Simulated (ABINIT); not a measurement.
Two runs on BP (F-43m).

Symmetry: F-43m, No. 216, cubic system. Conventional cell: a = 4.538 Å, b = 4.538 Å, c = 4.538 Å, α = 90.00°, β = 90.00°, γ = 90.00°. Nearest to B lie 4 P at 1.97 Å. Nearest to P lie 4 B at 1.97 Å. Farther neighbours are not listed.

```
B P
1.0
     0.00000    2.26900    2.26900
     2.26900    0.00000    2.26900
     2.26900    2.26900    0.00000
B P
1 1
Cartesian
  0.0000 0.0000 0.0000
  1.1345 1.1345 1.1345
```

The cell and positions come from the Crystallography Open Database and are kept as given unless a step says otherwise.

The first (ABINIT, G0W0 on PBE, norm-conserving files, 6×6×6 mesh, 25 bands, screening to 106.1 eV, Godby-Needs plasmon pole) moved the gap on the mesh from 1.35 eV to 1.93 eV.

What gap does the second give (ABINIT, evGW on PBE, norm-conserving files, 6×6×6 mesh, 25 bands, screening to 106.1 eV, Godby-Needs plasmon pole, carried to self-consistency)?

2.15 eV, that is +0.22 eV from the first. Updating W too weakens the screening and widens the gap further.

A denser mesh or path gives a starting gap of 1.26 eV: the GW mesh misses a band edge, so its gaps are not the fundamental one.

In the updated screening the q = 0 part is built from Kohn-Sham bands under a rigid shift, the other q from the quasiparticle levels.

Wall times in the study that this comes from, which may hold more runs than are used here (ABINIT, PBE, BP, 2 atoms, cutoff 34 Ha), all on 4 MPI ranks of Arm Neoverse V1, shared host:

| run | k-mesh | bands | screening cutoff | frequencies | runs | wall time |
| --- | --- | --- | --- | --- | --- | --- |
| SCF | 8×8×8 | – | – | – | 1 | 4.1 s |
| states at fixed density | 6×6×6 | 29 | – | – | 1 | 3.8 s |
| screening | 6×6×6 | 25 | 3.9 Ha | plasmon pole | 1 | 9.7 s |
| G0W0 self-energy | 6×6×6 | 25 | 3.9 Ha | plasmon pole | 1 | 2.7 s |
| screening, one cycle | 6×6×6 | 25 | 3.9 Ha | plasmon pole | 4 | 2.3 to 9.4 s each |
| evGW self-energy, one cycle | 6×6×6 | 25 | 3.9 Ha | plasmon pole | 2 | 30 to 31 s each |

Each time is that of one step. Some steps read the files of earlier runs, which need not all be listed here.

[Paths, hosts, dates, memory and timing lines, banners, echoed tables and standing remarks are left out of the program output.]

[Logs are printed without paths, hosts, clocks, repeated set-up lines and the standing remarks that a program may print on its own settings, such as how far it seeks lower states.]

[Runs of the session that timed out or met a known fault of the program may be left out.]

[Hosts, paths, dates, database ids (printed as entryN), source tags and the programs' standing remarks are cut or masked in the printed files.]

[G0W0 gaps are taken among the corrected bands and points alone; a level outside them can change the order at an edge.]

[Where the unnamed code stands beside ABINIT at settings called matched, ABINIT's density can come from a denser mesh and the files from another edition; pairs whose starting gaps differed by over 0.03 eV were left out, so agreement reads better than it is.]
